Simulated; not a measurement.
# Band gap of P (layers cut from the bulk crystal) from density functionals to GW

Aim: the gap of P (layers cut from the bulk crystal) at several levels of theory on one structure, with the time that each takes.

Calculated with an electronic-structure code; density functionals, hybrids and G0W0, plane waves, PAW.

## (1) The starting structure

The cell holds 4 atoms: 4 P. Its edges and angles: a = 4.440 Å, b = 3.297 Å, c = 27.400 Å, α = 90.0°, β = 90.0°, γ = 90.0°. It derives from P. Vacuum lies along c.

The structure was relaxed with PBE-D3(BJ). The runs that relaxed it are not among those shown. The default PAW set here is soft_1. Its files were made with PBE. The Coulomb interaction is cut off across the vacuum.

## (2) PBE on the 4×6×1 mesh

Levels along a band path and on the mesh show where this functional puts the band edges.

This step: DFT, PBE, plane waves, PAW.

input.yaml reads:

```yaml
crystal:
  lattice:
    - [4.4396593299, 0.0, 0.0]
    - [0.0, 3.2973472277, 0.0]
    - [0.0, 0.0, 27.4]
  atoms:
    - { symbol: P, position: [0.4175149717, 0.3983795, 0.4612761587] }
    - { symbol: P, position: [0.0824850283, 0.8983795, 0.4612761587] }
    - { symbol: P, position: [0.9175149717, 0.8983795, 0.5387238413] }
    - { symbol: P, position: [0.5824850283, 0.3983795, 0.5387238413] }
  periodic: [true, true, false]
kpoints:
  mp_grid: { grid: [4, 6, 1] }
  band_path:
    path: [[0, 0, 0], [0.5, 0, 0], [0.5, 0.5, 0], [0, 0.5, 0], [0, 0, 0]]
    npoints: 10
hamiltonian:
  xc: pbe
  pseudopotentials: { kind: paw, paw: { folder: "./paw" } }
scf:
  occupations: { method: fermi_dirac, width: 0.02 }
  n_extra_bands: 5
output:
  eigenvalues: true
  write_density: true
  write_potential: true
  elf: true
  volumetric_format: npy
```

Launch:

```
> dft run input.yaml --threads 3 --pin off --max-ram 92160MiB --backend cuda --events-out ev --progress --plain --runs-dir out --devices 1 --max-vram 13GiB
```

Numbers of over 12 decimals in the logs are rounded to 6 here.

Log:

```text
scf.n_extra_bands = 5 over 10 filled bands (N_el = 20.0): the run solves 15 bands
GPUs: using 1 of 1 available (devices: 1).
Engine: dft, x86_64-unknown-linux-gnu
Pseudopotentials: kind: paw
Pseudopotential: P, paw, valence charge 5, recommended cutoff 420 eV (normal), <dir>
Functional definition: PBE
  parameter kappa = 0.804
  parameter beta = 0.066725
  exchange = pbe_x(kappa = kappa, mu = beta*pi^2/3)
  correlation = pbe_c(beta = beta)
device memory: the entry about to start is reckoned to put 1.7 GiB on a device that reports 69.2 GiB free (of which the cap on the GPU budget leaves the run 13.0 GiB)
GPU FFT provider: cuFFT
GPU libraries: cuBLAS 13.8.2, cuFFT 12.4.0, cuSOLVER 12.3.4
Crystal: 4 atoms, lattice volume = 401.111 Å³
Basis set: ecut = 420 eV, 7891 PW (Γ)
Bands: 15, of which v1, the nominal top of the filled ones, is band 10 counted from 1 (9 counted from 0)
Symmetry: 8 space group operations
Space group: Pmna (ITA 53), of the structure as read, at distance tolerance 7.4e-5 Å
k-points: 12 of 24
Non-local potential: P, projectors of the file, l = 0: 2, l = 1: 2, l = 2: 1
PAW form: soft (Blöchl's): semilocal exchange-correlation on the pseudo side does not see the compensation charge
PAW one-centre angular grid: P, 110 points (default); XC on 64 Gauss nodes
Initial density: superposition of atomic densities (neutral atoms: chi_scale 0, normalization atom)
Initial wavefunctions: pseudopotential atomic-orbital guess
GPU buffer pool allocated for 138240 grid points (all kernels)
GPU transforms: local potential and band sums: pruned to the plane-wave sphere, on 30×24×192
Functional: x = pbe(κ = 0.804, μ = 0.219515), c = pbe(β = 0.066725)
SCF iter   1: F=—  HF=-3022.824752 eV  |F-HF|=—  |Δ(HF+E_count)|=         —  Δρ=1.74e-2  dr2=9.01e-1  ethr=3.10e-3  ⟨swp⟩=17.3  Hψ=2394  notcnv=0
preconditioner: auto → Resta (q_TF=auto, 1.655 Å⁻¹)  ε∞=1.8  [insulator: Δε(μ)=0.891 eV  Ē_g=9.322 eV  σ=0.020 eV  W_gap=1.00  n_scr=28 (ndim 8)  ℏωp=8.3 eV  f_vac=0.742  D(μ)=0.00/eV (n_scr^D=0)  ε∞_Penn≈1.8  vacuum switching on, ρ_ref=6.3e-3 e/Å³]
SCF iter   2: F=—  HF=-3022.647699 eV  |F-HF|=—  |Δ(HF+E_count)|=   1.77e-1  Δρ=8.96e-3  dr2=2.27e-1  ethr=3.10e-3  ⟨swp⟩=1.4  Hψ=281  notcnv=0
SCF iter   3: F=—  HF=-3022.613390 eV  |F-HF|=—  |Δ(HF+E_count)|=   3.43e-2  Δρ=1.03e-3  dr2=5.16e-3  ethr=1.13e-3  ⟨swp⟩=3.8  Hψ=392  notcnv=0
SCF iter   4: F=—  HF=-3022.610983 eV  |F-HF|=—  |Δ(HF+E_count)|=   2.41e-3  Δρ=2.39e-4  dr2=4.39e-4  ethr=2.58e-5  ⟨swp⟩=3.5  Hψ=524  notcnv=0
SCF iter   5: F=—  HF=-3022.610946 eV  |F-HF|=—  |Δ(HF+E_count)|=   3.69e-5  Δρ=1.10e-4  dr2=7.83e-5  ethr=2.19e-6  ⟨swp⟩=3.2  Hψ=373  notcnv=0
SCF iter   6: F=—  HF=-3022.610911 eV  |F-HF|=—  |Δ(HF+E_count)|=   3.54e-5  Δρ=1.31e-5  dr2=7.88e-7  ethr=3.91e-7  ⟨swp⟩=3.0  Hψ=372  notcnv=0
SCF iter   7: F=—  HF=-3022.610911 eV  |F-HF|=—  |Δ(HF+E_count)|=   7.28e-7  Δρ=4.23e-6  dr2=1.39e-7  ethr=5.00e-10  ⟨swp⟩=9.1  Hψ=998  notcnv=0
SCF iter   8: F=-3022.610911 eV  HF=-3022.610911 eV  |F-HF|=8.04e-10  |Δ(HF+E_count)|=   3.18e-8  Δρ=4.18e-7  dr2=1.32e-9  ethr=5.00e-10  ⟨swp⟩=2.6  Hψ=379  notcnv=0
SCF 1 converged in 8 iterations: F = -3022.610911 eV  dr2 = 1.32e-9
[...]
device memory: the entry about to start is reckoned to put 3.0 GiB on a device that reports 71.4 GiB free (of which the cap on the GPU budget leaves the run 13.0 GiB)
NSCF: frozen V_eff on 41 k-points, pencils in batches of 32, up to order 68
WARN: The output density's exchange-correlation potential varies sharply where the density is thin. Do not read a vacuum level from v_tot or v_xc, or from such a field of the output density. On a cell that repeats whose density bears no net charge and no dipole along the vacuum's axis use v_es (v_loc + v_h of the components); under efield.dipole_correction with no amplitude use v_es + v_field, which holds any externa [...]
SCF converged after 8 iterations
Free energy (F): -3022.610911 eV
Harris-Foulkes:  -3022.610911 eV  (|F-HF|=8.04e-10)
Internal energy: -3022.610911 eV  (E = F + TS)
E sigma→0 (E₀):  -3022.610911 eV
Fermi energy:    -4.542415 eV
--- Per-component energies (eV) ---
  E_band       = -222.417608
  E_kinetic    = 273.411202
  E_local      = -13751.125206  (includes V_loc(G=0)·N_el)
  E_nonlocal   = 130.265406
  E_hartree    = 6699.045587
  E_xc         = -290.313580
  E_vxc        = -242.281048  (∫ρ·V_xc dr)
  E_paw        = -2232.620133  (= ΣΔE_a)
  E_vpaw       = -30.781054  (= ΣTr[D̂ρ^β])
  E_aug_tail   = -0.000001  (compensation charges beyond the density's cutoff)
  E_ewald      = 6148.725814
  E_smearing   = -0.000000  (= −TS)
  E_closure    = -0.000000  (closes the sum)
  Σ components = -3022.610911   (vs F -3022.610911, Δ=0.00e0)
--- Band table (eV; the first three rows and the last of 12) ---
  k-point 0: bands = [... 6 lower, -8.3918, -6.7811, -6.6930, -4.9102, -4.1747, -3.3679, -2.2188, -1.4751, ... 1 higher]
  k-point 1: bands = [... 6 lower, -9.3157, -7.7687, -6.6423, -5.0576, -3.8573, -2.8787, -1.0948 (-1.0948°), -0.7389, ... 1 higher]
  k-point 2: bands = [... 6 lower, -8.5095, -7.7089, -6.7829, -5.8919, -3.9359, -3.0049, -2.7303, -2.2379, ... 1 higher]
  k-point 11: bands = [... 6 lower, -9.7725, -9.7725, -6.2127, -6.2127, -2.5119, -2.5119, -0.6695, -0.6695, ... 1 higher]
  ° read free of the cell's end (the report's vacuum.weakly_bound_levels)
```

Run time: 18 s. Hardware: 1 × NVIDIA H100 80GB HBM3 (shared by 6 runs) with 3 threads of AMD EPYC 7R13 (Zen 3), shared host; peak memory 0.97 GiB; 3.6 s of CPU time.

In the SCF lines HF is the Harris–Foulkes energy and dr2 the Hartree energy of the density residual, in eV; the loop may stop once dr2 is under the threshold and the program's other checks hold. Hψ counts applications of the Hamiltonian.

Numbers from this step:

```
filled bands                    : 10
gap                             : 0.7343 eV
valence top at                  : k = (0.000, 0.050, 0.000)
conduction bottom at            : Γ
least direct gap                : 0.7355 eV
cell height                     : 27.4 Å
thickness between outer atoms   : 2.122 Å
ionisation potential (top face) : 4.909 eV
electron affinity (top face)    : 4.175 eV
```

Over mesh and path the gap is 0.734 eV, from k = (0.000, 0.050, 0.000) to k = Γ. The least direct gap found is 0.736 eV, at k = Γ. The program's warnings for this run: xc potential rough in thin density.

## (3) r2SCAN on the 6×8×1 mesh

r2SCAN is a meta-GGA: it depends on the kinetic-energy density as well as on the density and its gradient.

This step: DFT, r2SCAN, plane waves, PAW.

input.yaml, the sections that differ from step 2:

```yaml
kpoints:
  mp_grid: { grid: [6, 8, 1] }
  band_path:
    path:
      - [0.0, 0.0, 0.0]
      - [0.5, 0.0, 0.0]
      - [0.5, 0.5, 0.0]
      - [0.0, 0.5, 0.0]
      - [0.0, 0.05, 0.0]
    npoints: 1
hamiltonian:
  xc: r2scan
  pseudopotentials: { kind: paw, paw: { folder: "./paw" } }
scf:
  occupations: { method: fixed }
  n_extra_bands: 5
# crystal, output: as in step 2
```

Log:

```text
[...]
GPUs: using 1 of 1 available (devices: 1).
[...]
GPU FFT provider: cuFFT
GPU libraries: cuBLAS 13.8.2, cuFFT 12.4.0, cuSOLVER 12.3.4
Crystal: 4 atoms, lattice volume = 401.111 Å³
Basis set: ecut = 500 eV, 10067 PW (Γ), exchange–correlation on 144×100×800 points (64 copies of the dense FFT grid, shifted against one another)
Bands: 15, of which v1, the nominal top of the filled ones, is band 10 counted from 1 (9 counted from 0)
Symmetry: 8 space group operations
[...]
k-points: 20 of 48
[...]
GPU buffer pool allocated for 180000 grid points (all kernels)
[...]
SCF iter   1: F=—  HF=-3036.450442 eV  |F-HF|=—  |Δ(HF+E_count)|=         —  Δρ=1.75e-2  dr2=8.32e-1  dr2_τ=4.71e-2  ethr=3.10e-3  ⟨swp⟩=7.8  Hψ=2298  notcnv=0  defer=59
[...]
SCF iter   9: F=-3036.495405 eV  HF=-3036.495405 eV  |F-HF|=1.71e-9  |Δ(HF+E_count)|=   6.63e-8  Δρ=6.85e-7  dr2=2.96e-9  dr2_τ=8.24e-11  ethr=5.00e-10  ⟨swp⟩=20.9  Hψ=2683  notcnv=0
SCF 1 converged in 9 iterations: F = -3036.495405 eV  dr2 = 2.96e-9
[...]
NSCF: frozen V_eff on 5 k-points
[...]
SCF converged after 9 iterations
Free energy (F): -3036.495405 eV
[...]
Internal energy: -3036.495405 eV  (E = F + TS)
E sigma→0 (E₀):  -3036.495405 eV
Fermi energy:    -5.089212 eV
[...]
--- Band table (eV; the first three rows and the last of 20) ---
  k-point 0: bands = [... 6 lower, -8.7717, -7.0260, -6.9812, -5.0892, -4.1861, -3.2697, -2.0972, -1.4414, ... 1 higher]
  k-point 1: bands = [... 6 lower, -9.6483, -7.8299, -6.9431, -5.1508, -3.9978, -2.3586, -1.8153, -0.8436, ... 1 higher]
  k-point 2: bands = [... 6 lower, -9.3168, -8.2050, -6.8706, -5.5808, -3.6185, -3.4470, -1.5243, -1.1736, ... 1 higher]
  k-point 19: bands = [... 6 lower, -10.1193, -10.1193, -6.4660, -6.4660, -2.4407, -2.4407, -0.5488, -0.5488, ... 1 higher]
```

It took 18 s on 1 × NVIDIA H100 80GB HBM3 (shared by 6 runs) with 3 threads; peak memory 1.5 GiB; 10 s of CPU time.

Numbers from this step:

```
gap                             : 0.9030 eV
valence top at                  : k = (0.000, 0.050, 0.000)
conduction bottom at            : Γ
least direct gap                : 0.9031 eV
cell height                     : 27.40 Å
thickness between outer atoms   : 2.122 Å
ionisation potential (top face) : 5.089 eV
electron affinity (top face)    : 4.186 eV
```

Over mesh and listed points the gap is 0.903 eV, from k = (0.000, 0.050, 0.000) to k = Γ, and equal within 1 meV to the least direct gap at k = Γ. r2SCAN against PBE: 0.903 − 0.734 = +0.169 eV. The runs also differ in mesh (4×6×1 and 6×8×1) and plane-wave cutoff (420 eV and 500 eV), so how much of this comes from the functional alone is not known. The program's warnings for this run: xc potential rough in thin density.

## (4) HSE06 on the 4×6×1 mesh

HSE06 mixes in a quarter of exact exchange at short range.

This step: DFT, HSE06, plane waves, PAW.

Edit input.yaml of step 3 so:

```diff
@@ -12,3 +12,3 @@
 kpoints:
-  mp_grid: { grid: [6, 8, 1] }
+  mp_grid: { grid: [4, 6, 1] }
   band_path:
@@ -22,3 +22,3 @@
 hamiltonian:
-  xc: r2scan
+  xc: hse06
   pseudopotentials: { kind: paw, paw: { folder: "./paw" } }
@@ -27,7 +27,4 @@
   n_extra_bands: 5
+  convergence: { dr2_threshold: 1.0e-10 }
 output:
   eigenvalues: true
-  write_density: true
-  write_potential: true
-  elf: true
-  volumetric_format: npy
```

Log:

```text
[...]
GPUs: using 1 of 1 available (devices: 1).
[...]
davidson cushion auto → on  (no smearing: the cushion is to keep the highest requested band from converging to the state above it; pin scf.eigensolver.cushion to override)
[...]
GPU FFT provider: cuFFT
GPU libraries: cuBLAS 13.8.2, cuFFT 12.4.0, cuSOLVER 12.3.4
Crystal: 4 atoms, lattice volume = 401.111 Å³
Basis set: ecut = 420 eV, 7891 PW (Γ)
[...]
k-point 0: bands = [... 6 lower, -9.1389, -7.3957, -7.2756, -5.3511, -3.9405, -3.0653, -1.7519, -0.9429, ... 1 higher]
  k-point 1: bands = [... 6 lower, -10.2224, -8.4505, -7.2550, -5.5166, -3.5930, -2.5313, -0.6099, -0.1733, ... 1 higher]
  k-point 2: bands = [... 6 lower, -9.3154, -8.4304, -7.4096, -6.4138, -3.7145, -2.6449, -2.3941, -1.8718, ... 1 higher]
  k-point 11: bands = [... 6 lower, -10.7084, -10.7084, -6.8033, -6.8033, -2.1568, -2.1568, -0.1211, -0.1211, ... 1 higher]
  the weakly bound empty levels are not read free of the cell's end (exact_exchange)
[key lines of the parts left out:]
Free energy (F): -3024.407665 eV
Fermi energy:    -5.351137 eV
```

Wall time 39 s (1 × NVIDIA H100 80GB HBM3 (shared by 6 runs) with 3 threads); peak memory 1.8 GiB; 18 s of CPU time.

Numbers from this step:

```
gap                             : 1.411 eV
valence top at                  : Γ
conduction bottom at            : Γ
least direct gap                : 1.411 eV
ionisation potential (top face) : 5.351 eV
electron affinity (top face)    : 3.940 eV
exact-exchange fraction         : 0.25
```

Over mesh and listed points the gap is 1.411 eV, direct, at k = Γ. HSE06 against PBE: 1.411 − 0.734 = +0.677 eV. Mesh, set of files and cutoff are the same, but the valence top lies at another k point, so this need not be the shift of one pair of states.

## (5) PBE0 on the 4×6×1 mesh

PBE0 mixes in a quarter of exact exchange at all distances.

This step: DFT, PBE0, plane waves, PAW.

Edit input.yaml of step 4 so:

```diff
@@ -22,3 +22,3 @@
 hamiltonian:
-  xc: hse06
+  xc: pbe0
   pseudopotentials: { kind: paw, paw: { folder: "./paw" } }
@@ -27,4 +27,7 @@
   n_extra_bands: 5
-  convergence: { dr2_threshold: 1.0e-10 }
 output:
   eigenvalues: true
+  write_density: true
+  write_potential: true
+  elf: true
+  volumetric_format: npy
```

Log:

```text
[...]
GPUs: using 1 of 1 available (devices: 1).
[...]
GPU FFT provider: cuFFT
GPU libraries: cuBLAS 13.8.2, cuFFT 12.4.0, cuSOLVER 12.3.4
Crystal: 4 atoms, lattice volume = 401.111 Å³
Basis set: ecut = 420 eV, 7891 PW (Γ)
Bands: 15, of which v1, the nominal top of the filled ones, is band 10 counted from 1 (9 counted from 0)
Symmetry: 8 space group operations
[...]
k-points: 12 of 24
[...]
k-point 0: bands = [... 6 lower, -9.5189, -7.7891, -7.6333, -5.6990, -3.6013, -2.7187, -1.3974, -0.5675, ... 1 higher]
  k-point 1: bands = [... 6 lower, -10.6448, -8.8259, -7.6340, -5.8671, -3.2481, -2.1833, -0.2386, 0.2010, ... 1 higher]
  k-point 2: bands = [... 6 lower, -9.7141, -8.8043, -7.7849, -6.7825, -3.3815, -2.2854, -2.0411, -1.5066, ... 1 higher]
  k-point 11: bands = [... 6 lower, -11.1317, -11.1317, -7.1770, -7.1770, -1.8030, -1.8030, 0.2638, 0.2638, ... 1 higher]
  the weakly bound empty levels are not read free of the cell's end (exact_exchange)
[key lines of the parts left out:]
Free energy (F): -3025.122224 eV
Fermi energy:    -5.699004 eV
```

Wall time 36 s (1 × NVIDIA H100 80GB HBM3 (shared by 6 runs) with 3 threads); peak memory 1.8 GiB.

This step gave:

```yaml
gap: 2.098 eV
valence_top_at: Γ
conduction_bottom_at: Γ
least_direct_gap: 2.098 eV
ionisation_potential_top_face: 5.699 eV
electron_affinity_top_face: 3.601 eV
exact_exchange_fraction: 0.25
```

Over mesh and listed points the gap is 2.098 eV, direct, at k = Γ. PBE0 against HSE06: 2.098 − 1.411 = +0.687 eV, with the same mesh, files and cutoff, and both edges at the same k points. The program's warnings for this run: xc potential rough in thin density.

## (6) G0W0@PBE, 6×8×1 mesh, 651 empty bands, screening to 80 eV

G0W0 replaces the xc potential by a self-energy built once from the orbitals of the start. Levels are corrected in the window of bands that the input names, at points of the mesh.

This step: G0W0 on PBE, plane waves, PAW.

input.yaml reads:

```yaml
crystal:
  lattice:
    - [4.4396593299, 0.0, 0.0]
    - [0.0, 3.2973472277, 0.0]
    - [0.0, 0.0, 27.4]
  atoms:
    - { symbol: P, position: [0.4175149717, 0.3983795, 0.4612761587] }
    - { symbol: P, position: [0.0824850283, 0.8983795, 0.4612761587] }
    - { symbol: P, position: [0.9175149717, 0.8983795, 0.5387238413] }
    - { symbol: P, position: [0.5824850283, 0.3983795, 0.5387238413] }
  periodic: [true, true, false]
kpoints:
  mp_grid: { grid: [6, 8, 1] }
hamiltonian:
  xc: pbe
  pseudopotentials: { kind: paw, paw: { folder: "./paw" } }
scf:
  occupations: { method: fixed }
  convergence: { dr2_threshold: 1.0e-10 }
gw:
  n_empty_bands: 651
  ecut_chi: 80.0
  qp_bands: [v2, c2]
  qp_kpoints: band_edges
  screening: { model: contour_deformation }
```

Log:

```text
GPUs: using 1 of 1 available (devices: 1).
[...]
GPU FFT provider: cuFFT
GPU libraries: cuBLAS 13.8.2, cuFFT 12.4.0, cuSOLVER 12.3.4
Crystal: 4 atoms, lattice volume = 401.111 Å³
Basis set: ecut = 420 eV, 7891 PW (Γ)
Bands: 14, of which v1, the nominal top of the filled ones, is band 10 counted from 1 (9 counted from 0)
Symmetry: 8 space group operations
[...]
k-points: 20 of 48
[...]
1    12     -2.4106    -8.6782    -4.2616   -13.4397  0.6772    -1.8696    -1.9106  root
[...]
19     9     -6.2207   -15.4932     1.7666   -13.2443  0.6682    -6.7388    -6.7030  root
    19    10     -6.2207   -15.4932     1.7666   -13.2443  0.6682    -6.7388    -6.7030  root
    19    11     -2.5186    -7.4329    -3.9814   -11.8556  0.6893    -2.0491    -2.0773  root
    19    12     -2.5186    -7.4329    -3.9814   -11.8556  0.6893    -2.0491    -2.0773  root
[key lines of the parts left out:]
SCF converged after 10 iterations
Free energy (F): -3022.627271 eV
Fermi energy:    -4.918342 eV
```

Run time: 83 s. Hardware: 1 × NVIDIA H100 80GB HBM3 (shared by 6 runs) with 3 threads; peak memory 4.1 GiB; 1.9 min of CPU time.

Numbers from this step:

| Quantity | Value |
| --- | --- |
| bands summed | 661 |
| plane waves in the screening matrix | 653 |
| G0W0 gap over the corrected points | 1.513 eV |
| k of the valence top | 0, 0, 0 |
| k of the conduction bottom | 0, 0, 0 |
| starting gap on the mesh | 0.7373 eV |
| Z at the valence top | 0.6872 |
| Z at the conduction bottom | 0.7017 |
| least direct G0W0 gap over the corrected points | 1.513 eV |

Over 10 of 20 irreducible mesh points the G0W0 gap is 1.513 eV, direct, at k = Γ. The PBE gap of this run on the mesh is 0.737 eV. The two states that bound the G0W0 gap lie that far apart at the start, so the correction of the gap is 1.513 − 0.737 = +0.776 eV.

[end of part 1 of 2]

[Paths, hosts, dates, memory and timing lines, banners, echoed tables and standing remarks are left out of the program output.]

[Logs are printed without paths, hosts, clocks, repeated set-up lines and the standing remarks that a program may print on its own settings, such as how far it seeks lower states.]

[Runs of the session that timed out or met a known fault of the program may be left out.]

[Cells called generated may have been cut or substituted from an entry of the Crystallography Open Database or the Materials Project.]

[Hosts, paths, dates, database ids (printed as entryN), source tags and the programs' standing remarks are cut or masked in the printed files.]
